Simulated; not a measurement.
# One crystal, many levels of theory: InSe (layers cut from the bulk crystal)

Wanted: a ladder of band gaps for InSe (layers cut from the bulk crystal), from density functionals to G0W0.

Method: density functionals, hybrids and G0W0, plane waves, PAW.

This is a report of a sequence of runs, with most program output left out.

## Step 1: The starting structure

The cell holds 12 atoms: 6 Se and 6 In. Cell: a = 4.034 Å, b = 4.034 Å, c = 67.200 Å, α = 90.0°, β = 90.0°, γ = 120.0°. It derives from InSe. Regions: layer 1, 4 atoms (2 Se and 2 In); layer 2, 4 atoms (2 Se and 2 In); layer 3, 4 atoms (2 Se and 2 In). Vacuum lies along c.

The structure was relaxed with PBE-D3(BJ). At the settings of the band run the largest force is still 0.08 eV/Å. The runs that relaxed it are not among those shown. The default PAW set here is soft_2. Its files were made with PBE. The Coulomb interaction is cut off across the vacuum.

## Step 2: PBE on the 6×6×1 mesh

Levels along a band path and on the mesh show where this functional puts the band edges.

This step: DFT, PBE, plane waves, PAW.

File input.yaml:

```yaml
crystal:
  lattice:
    - [4.0343717176, 0.0, 0.0]
    - [-2.0171858588, 3.4938683957, 0.0]
    - [0.0, 0.0, 67.2]
  atoms:
    - { symbol: Se, position: [0.3333333333, 0.6666666667, 0.3362946616] }
    - { symbol: In, position: [0.6666666667, 0.3333333333, 0.3554941913] }
    - { symbol: In, position: [0.6666666667, 0.3333333333, 0.3970705408] }
    - { symbol: Se, position: [0.3333333333, 0.6666666667, 0.4162101768] }
    - { symbol: Se, position: [0.6666666667, 0.3333333333, 0.4601272497] }
    - { symbol: In, position: [0.0, 0.0, 0.4792241869] }
    - { symbol: In, position: [0.0, 0.0, 0.5207758131] }
    - { symbol: Se, position: [0.6666666667, 0.3333333333, 0.5398727503] }
    - { symbol: Se, position: [0.3333333333, 0.6666666667, 0.5837898232] }
    - { symbol: In, position: [0.6666666667, 0.3333333333, 0.6029294592] }
    - { symbol: In, position: [0.6666666667, 0.3333333333, 0.6445058087] }
    - { symbol: Se, position: [0.3333333333, 0.6666666667, 0.6637053384] }
  periodic: [true, true, false]
kpoints:
  mp_grid: { grid: [6, 6, 1] }
  band_path:
    path:
      - [0, 0, 0]
      - [0.5, 0, 0]
      - [0.3333333333333, 0.3333333333333, 0]
      - [0, 0, 0]
    npoints: 10
hamiltonian:
  xc: pbe
scf:
  occupations: { method: fermi_dirac, width: 0.02 }
  n_extra_bands: 8
output:
  eigenvalues: true
  forces: true
  stress: true
  write_density: true
  write_potential: true
  elf: true
  volumetric_format: npy
```

Started as:

```
dft run input.yaml --threads 3 --pin off --max-ram 92160MiB --backend cuda --events-out ev --progress --plain --runs-dir out --devices 1 --max-vram 13GiB
```

Elapsed: 12 s, on 1 × NVIDIA H100 80GB HBM3 (shared by 6 runs) with 3 threads of AMD EPYC 7R13 (Zen 3), shared host; peak memory 1.4 GiB; 21 s of CPU time.

Numbers from this step:

```
filled bands                    : 87
gap                             : 0.7836 eV
valence top at                  : k = (0.100, 0.000, 0.000)
conduction bottom at            : Γ
least direct gap                : 0.8419 eV
cell height                     : 67.2 Å
thickness between outer atoms   : 22.00 Å
ionisation potential (top face) : 5.480 eV
electron affinity (top face)    : 4.696 eV
```

Over mesh and path the gap is 0.784 eV, from k = (0.100, 0.000, 0.000) to k = Γ. The least direct gap found is 0.842 eV, at k = Γ. On the 6×6×1 mesh alone the same run gives 0.842 eV, so that mesh misses an edge of PBE: 0.842 − 0.784 = +0.058 eV.

## Step 3: PBE+SOC on the 6×6×1 mesh

This run has two-component orbitals with spin-orbit coupling.

This step: DFT, PBE with spin-orbit coupling, plane waves, PAW.

Changes to input.yaml since step 2:

```diff
@@ -23,7 +23,7 @@
     path:
-      - [0, 0, 0]
-      - [0.5, 0, 0]
-      - [0.3333333333333, 0.3333333333333, 0]
-      - [0, 0, 0]
-    npoints: 10
+      - [0.0, 0.0, 0.0]
+      - [0.5, 0.0, 0.0]
+      - [0.3333333333, 0.3333333333, 0.0]
+      - [0.1, 0.0, 0.0]
+    npoints: 1
 hamiltonian:
@@ -32,3 +32,6 @@
   occupations: { method: fermi_dirac, width: 0.02 }
-  n_extra_bands: 8
+  n_extra_bands: 16
+magnetization:
+  noncollinear: true
+  spin_orbit: true
 output:
@@ -37,5 +40 @@
   stress: true
-  write_density: true
-  write_potential: true
-  elf: true
-  volumetric_format: npy
```

It took 12 s on 1 × NVIDIA H100 80GB HBM3 (shared by 6 runs) with 3 threads; peak memory 1.7 GiB; 21 s of CPU time.

This step gave:

```yaml
gap: 0.7706 eV
valence_top_at: k = (0.100, 0.000, 0.000)
conduction_bottom_at: Γ
least_direct_gap: 0.8145 eV
cell_height: 67.2 Å
thickness_between_outer_atoms: 22.00 Å
ionisation_potential_top_face: 5.457 eV
electron_affinity_top_face: 4.687 eV
```

Over mesh and listed points the gap is 0.771 eV, from k = (0.100, 0.000, 0.000) to k = Γ. The least direct gap found is 0.814 eV, at k = Γ. On the 6×6×1 mesh alone the same run gives 0.814 eV, so that mesh misses an edge of PBE+SOC: 0.814 − 0.771 = +0.043 eV. PBE+SOC against PBE: 0.771 − 0.784 = −0.013 eV, with the same mesh, set of files (read in its fully relativistic form for the spin-orbit run) and cutoff, and both edges at the same k points. The spin-orbit run sees mesh and listed points alone, so its gap is an upper bound: the coupling can move an edge off these points, the more so as this crystal has no centre of inversion, and the change over the zone, its sign included where it is small, is not known.

## Step 4: HSE06 on the 6×6×1 mesh

HSE06 mixes in a quarter of exact exchange at short range.

This step: DFT, HSE06, plane waves, PAW.

Changes to input.yaml since step 3:

```diff
@@ -29,12 +29,7 @@
 hamiltonian:
-  xc: pbe
+  xc: hse06
 scf:
-  occupations: { method: fermi_dirac, width: 0.02 }
-  n_extra_bands: 16
-magnetization:
-  noncollinear: true
-  spin_orbit: true
+  occupations: { method: fixed }
+  n_extra_bands: 8
 output:
   eigenvalues: true
-  forces: true
-  stress: true
```

Elapsed: 2.7 min, on 1 × NVIDIA H100 80GB HBM3 (shared by 6 runs) with 3 threads; peak memory 3.4 GiB; 5.3 min of CPU time.

This step gave:

| Quantity | Value |
| --- | --- |
| gap | 1.492 eV |
| valence top at | k = (0.100, 0.000, 0.000) |
| conduction bottom at | Γ |
| least direct gap | 1.512 eV |
| ionisation potential (top face) | 5.972 eV |
| electron affinity (top face) | 4.481 eV |
| exact-exchange fraction | 0.25 |

Over mesh and listed points the gap is 1.492 eV, from k = (0.100, 0.000, 0.000) to k = Γ. The least direct gap found is 1.512 eV, at k = Γ. On the 6×6×1 mesh alone the same run gives 1.512 eV, so that mesh misses an edge of HSE06: 1.512 − 1.492 = +0.020 eV. HSE06 against PBE: 1.492 − 0.784 = +0.708 eV, with the same mesh, files and cutoff, and both edges at the same k points.

## Step 5: G0W0@PBE, 6×6×1 mesh, 1259 empty bands, screening to 70 eV

G0W0 replaces the xc potential by a self-energy built once from the orbitals of the start. Levels are corrected in the window of bands that the input names, at points of the mesh.

This step: G0W0 on PBE, plane waves, PAW.

Changes to input.yaml since step 4:

```diff
@@ -21,15 +21,12 @@
   mp_grid: { grid: [6, 6, 1] }
-  band_path:
-    path:
-      - [0.0, 0.0, 0.0]
-      - [0.5, 0.0, 0.0]
-      - [0.3333333333, 0.3333333333, 0.0]
-      - [0.1, 0.0, 0.0]
-    npoints: 1
 hamiltonian:
-  xc: hse06
+  xc: pbe
 scf:
   occupations: { method: fixed }
-  n_extra_bands: 8
-output:
-  eigenvalues: true
+  convergence: { dr2_threshold: 1.0e-10 }
+gw:
+  n_empty_bands: 1259
+  ecut_chi: 70.0
+  qp_bands: [v4, c4]
+  qp_kpoints: band_edges
+  screening: { model: contour_deformation }
```

Run time: 3.4 min. Hardware: 1 × NVIDIA H100 80GB HBM3 (shared by 6 runs) with 3 threads; peak memory 6.7 GiB.

This step gave:

- bands summed: 1346
- plane waves in the screening matrix: 1261
- G0W0 gap over the corrected points: 1.359 eV
- k of the valence top: 0, 0, 0
- k of the conduction bottom: 0, 0, 0
- starting gap on the mesh: 0.8419 eV
- Z at the valence top: 0.7525
- Z at the conduction bottom: 0.7758
- least direct G0W0 gap over the corrected points: 1.359 eV

Over all 7 irreducible mesh points the G0W0 gap is 1.359 eV, direct, at k = Γ. The PBE gap of this run on the mesh is 0.842 eV. The two states that bound the G0W0 gap lie that far apart at the start, so the correction of the gap is 1.359 − 0.842 = +0.517 eV. The program marks 2 of the 56 corrected levels as in doubt (Σc rises), neither edge state among them.

## Step 6: All levels together

Each gap is the least one over the points named; times are wall times on shared hosts, not benchmarks. A G0W0 time includes the run's own self-consistent start. Runs with listed points see these and the mesh alone, so an edge that moves elsewhere is missed. Rows marked * are further runs, not shown as steps, whose inputs differ from the G0W0 step on the same start in the columns given; solver thresholds can differ too.

```csv
level,mesh,"files, cutoff","bands summed, screening",points,gap (eV),valence top,conduction bottom,least direct gap (eV),time
PBE,6×6×1,"soft_2 PAW, 420 eV",-,mesh and path,0.784,"(0.100, 0.000, 0.000)",Γ,0.842,12 s
PBE+SOC,6×6×1,"soft_2 PAW, 420 eV",-,mesh and listed points,0.771,"(0.100, 0.000, 0.000)",Γ,0.814,12 s
HSE06,6×6×1,"soft_2 PAW, 420 eV",-,mesh and listed points,1.492,"(0.100, 0.000, 0.000)",Γ,1.512,2.7 min
G0W0@PBE*,6×6×1,"soft_2 PAW, 420 eV","590, 38 eV",all 7 irreducible mesh points,1.337,Γ,Γ,1.337,79 s
G0W0@PBE,6×6×1,"soft_2 PAW, 420 eV","1346, 70 eV",all 7 irreducible mesh points,1.359,Γ,Γ,1.359,3.4 min
```

## Step 7: Outcome

```
PBE, over mesh and path                                          : 0.784 eV
PBE+SOC, over mesh and listed points                             : 0.771 eV
HSE06, over mesh and listed points                               : 1.492 eV
G0W0@PBE (1346 bands, 6×6×1), over all 7 irreducible mesh points : 1.359 eV
known limits                                                     : finite bands, screening cutoff and k mesh; no spin-orbit coupling in G0W0; d shells not analysed; screening cutoff under 40 eV in some runs
```

What this shows: The rows run from 0.771 eV (PBE+SOC) to 1.492 eV (HSE06). They differ in bands and screening cutoff of G0W0 and the points over which the gap was sought as well as in level, so only pairs that share these are like for like. PBE+SOC against PBE: 0.771 − 0.784 = −0.013 eV, with the same mesh, set of files (read in its fully relativistic form for the spin-orbit run) and cutoff, and both edges at the same k points. The spin-orbit run sees mesh and listed points alone, so its gap is an upper bound: the coupling can move an edge off these points, the more so as this crystal has no centre of inversion, and the change over the zone, its sign included where it is small, is not known. HSE06 against PBE: 1.492 − 0.784 = +0.708 eV, with the same mesh, files and cutoff, and both edges at the same k points. G0W0@PBE (1346 bands, 6×6×1) moves the gap of its own start on the mesh by 1.359 − 0.842 = +0.517 eV, between the same two levels. Over mesh and path, PBE puts the valence top at k = (0.100, 0.000, 0.000), where no G0W0 correction was computed. The G0W0 gap over the whole zone is therefore not known from this run; at its settings it can only be equal to or under the 1.359 eV found, and no correction is carried over from another point. For the start itself the gap is 0.784 eV over mesh and path and 0.842 eV on the mesh of the G0W0 run. What spin-orbit coupling does to the G0W0 levels was not computed, so no sum with the G0W0 gap is formed. For G0W0@PBE: from 590 bands and 38 eV to 1346 bands and 70 eV the gap moves by 1.359 − 1.337 = +0.022 eV; bands and screening cutoff rise together, so their parts are not told apart. Two runs can't test a law of convergence, so the limit is not known. For G0W0@PBE (1346 bands, 6×6×1): the program marks 2 of the 56 corrected levels as in doubt (Σc rises), neither edge state among them. The G0W0 runs are scalar-relativistic. One-shot GW is known to converge slowly in bands for compounds with shallow d shells. The cell holds In; the filling of the d shell and its place against the gap were not analysed here. No pair of G0W0 runs that differ in the mesh alone is shown (6×6×1 is a supercell whose nearest images lie 24 Å apart), so the error from the mesh is not known here. G0W0 is shown with one set of atomic data (soft_2 PAW), so the error from the files is not known here. A screening cutoff under 40 eV is crude: G0W0@PBE with 590 bands at 38 eV.

[Paths, hosts, dates, memory and timing lines, banners, echoed tables and standing remarks are left out of the program output.]

[Logs are printed without paths, hosts, clocks, repeated set-up lines and the standing remarks that a program may print on its own settings, such as how far it seeks lower states.]

[Runs of the session that timed out or met a known fault of the program may be left out.]

[Cells called generated may have been cut or substituted from an entry of the Crystallography Open Database or the Materials Project.]

[Hosts, paths, dates, database ids (printed as entryN), source tags and the programs' standing remarks are cut or masked in the printed files.]
